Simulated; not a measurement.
Entries from a set of simulations; values are calculated unless marked as measured.

```yaml
crystal:
  lattice:
    - [3.865, 0.0, 0.0]
    - [0.0, 3.865, 0.0]
    - [0.0, 0.0, 3.865]
  atoms:
    - { symbol: Rh, position: [0.5, 0.5, 0.0] }
    - { symbol: Rh, position: [0.5, 0.0, 0.5] }
    - { symbol: Rh, position: [0.0, 0.5, 0.5] }
    - { symbol: Nb, position: [0.0, 0.0, 0.0] }
kpoints:
  mp_grid: { grid: [10, 10, 10] }
  band_path:
    path:
      - [[0.0, 0.0, 0.0], [0.0, 0.5, 0.0], [0.5, 0.5, 0.0], [0.0, 0.0, 0.0], [0.5, 0.5, 0.5], [0.0, 0.5, 0.0]]
      - [[0.5, 0.5, 0.5], [0.5, 0.5, 0.0]]
    npoints: 8
scf:
  occupations: { method: fermi_dirac, width: 0.05 }
  n_extra_bands: 10
hamiltonian:
  xc: lda
  pseudopotentials: { kind: paw }
output:
  forces: true
  stress: true
  dos:
    projected: true
    de: 0.05
    e_range: [-30, 12]
    nscf_kmesh: { grid: [12, 12, 12] }
  fatbands: true
  eigenstates:
    kpoints:
      - [0.0, 0.0, 0.0]
      - [0.0, 0.08333333, 0.0]
      - [0.0, 0.16666667, 0.0]
      - [0.0, 0.25, 0.0]
      - [0.0, 0.33333333, 0.0]
      - [0.0, 0.41666667, 0.0]
      # [... 44 more points ...]
      - [0.16666667, 0.0, 0.0]
      - [0.08333333, 0.0, 0.0]
    e_range: [-9.0, 4.0]
    unfold: { supercell_matrix: [[-1, 1, 1], [1, -1, 1], [1, 1, -1]] }
# title: NbRh3: unfolded bands
# method: DFT, LDA, plane-wave PAW, default files, scalar-relativistic
# program: unnamed code
# settings: cutoff 420 eV, 10×10×10 k-mesh, Fermi-Dirac occupations, smearing width 0.05 eV, photon energies (21.2, 150, 900, 1486.7, 9251.7) eV, gaussian fwhm 0.45 eV, lorentzian fwhm at zero 0.1 eV, lorentzian slope 0.08 eV per eV, sample temperature 77 K, light unpolarised, analyser angle 45 deg from the beam (unpolarised) or the polarisation (linear), emission gaussian fwhm 0.8 eV, DOS k mesh 12×12×12, DOS method tetrahedron, spectral half width 0.05 eV, supercell matrix ([-1, 1, 1], [1, -1, 1], [1, 1, -1]), primitive lattice ([0.0, 1.9325, 1.9325], [1.9325, 0.0, 1.9325], [1.9325, 1.9325, 0.0]) Å, paw
# cost: 1 run, 2.9 s in all on 4 threads of Intel Xeon 6975P-C (Granite Rapids), shared host (the runs of this entry)
# least gap of the main run, on its meshes and path: under 0.05 eV or none
# weight of the stored levels near the edges (6 eV each way at most) held by levels of under half a state: 34 %, in 9.2 levels a point
# strongest listed peak within 13 eV of the zero, at 1486.7 eV: 2.3 eV binding, mostly Rh 4d
# strongest listed peak within 13 eV of the zero, at 21.2 eV: 2.3 eV binding, mostly Rh 4d
# Rh 4d centre of the filled part: -2.92 eV (8.1 states an atom)
```

### Effective band structure of LiMnO2

It takes space group Pmmn (No. 59, orthorhombic). The conventional cell has a = 2.808 Å, b = 4.574 Å, c = 5.752 Å, α = 90.00°, β = 90.00°, γ = 90.00°. Nearest to Mn lie 6 O at 1.90 to 2.30 Å. O has 4 Mn at 1.95 to 2.30 Å and 2 Li at 2.16 Å nearest. O has 2 Mn at 1.90 Å and 4 Li at 2.04 to 2.29 Å nearest. Nearest to Li lie 6 O at 2.04 to 2.29 Å. Farther neighbours and most contacts between anions are not listed.

* method: DFT, LDA+U, plane-wave PAW, default files, scalar-relativistic (and 1 further level or step)
* program: unnamed code
* settings of one run: cutoff 420 eV, 8×6×4 k-mesh, Fermi-Dirac occupations, smearing width 0.02 eV, collinear spin, photon energies (21.2, 40.8, 600, 1486.7, 5950) eV, gaussian fwhm 0.1 eV, lorentzian fwhm at zero 0.1 eV, lorentzian slope 0.05 eV per eV, sample temperature 300 K, light linear, analyser angle 54.7 deg from the beam (unpolarised) or the polarisation (linear), emission gaussian fwhm 0.5 eV, DOS k mesh 12×8×6, DOS method tetrahedron, spectral half width 0.2 eV, supercell matrix ([-1, 0, 1], [1, -1, 1], [0, 2, 0]), primitive lattice ([-1.404, 2.287, 1.438], [0.0, 0.0, 2.876], [1.404, 2.287, 1.438]) Å, paw, starting moments 4 4 0 0 0 0 0 0 μB
* cost: 2 runs, 19 s in all on 4 threads of Intel Xeon 6975P-C (Granite Rapids), shared host (the runs of this entry)
* notes: In doubt: warnings of the run leave room for a lower electronic state (in some of the runs), so energies may not be the lowest and differences between runs may mislead. The run is spin-polarised, with a total moment of 8.00 μB a cell (absolute 8.23). The program’s warnings: moment headroom below auto and other magnetic order. The metal moments are parallel here, while many such compounds order antiferromagnetically, which changes gaps and band edges. Semilocal Kohn–Sham gaps are too small.
* least gap of the main run, on its meshes and path: 0.88 eV
* valence top among the solved points: -0.06 eV, weight 0.43 at (0.02, 0.48, 0.01) of the small cell's zone
* conduction bottom among the solved points: 0.96 eV, weight 0.41 at (0.80, 0.74, 0.03) of the small cell's zone
* weight of the stored levels near the edges (6 eV each way at most) held by levels of under half a state: 67 %, in 31.4 levels a point
* strongest listed peak within 13 eV of the zero, at 1486.7 eV: 5.0 eV binding, mostly Mn 3d
* strongest listed peak within 13 eV of the zero, at 21.2 eV: 2.6 eV binding, mostly O 2p
* Mn 3d centre of the filled part: -5.06 eV (5.2 states an atom)

In LiMnO2, 13 % of the unfolded weight of the stored levels near the edges (6 eV each way at most) lies in levels of weight 0.8 or more, which follow one band of the small cell, and 67 % in levels under 0.5 (counting the strongest levels, 40 or so a point); close or degenerate levels can share a band's weight without a visible splitting, and the cell has a gap of 0.88 eV. At 21.2 eV the valence spectrum has its highest listed peaks within 10.8 eV at 2.6 eV (O 2p), 3.3 eV (O 2p), 4.3 eV (O 2p), 4.5 eV (O 2p) and 5.1 eV (O 2p).

[Logs are printed without paths, hosts, clocks, repeated set-up lines and the standing remarks that a program may print on its own settings, such as how far it seeks lower states.]

[Hosts, paths, dates, database ids (printed as entryN), source tags and the programs' standing remarks are cut or masked in the printed files.]

[Maps of the electrostatic potential energy from the program leave out the sawtooth potential of an applied field or a dipole correction, so their vacuum need not be flat; work functions include it.]
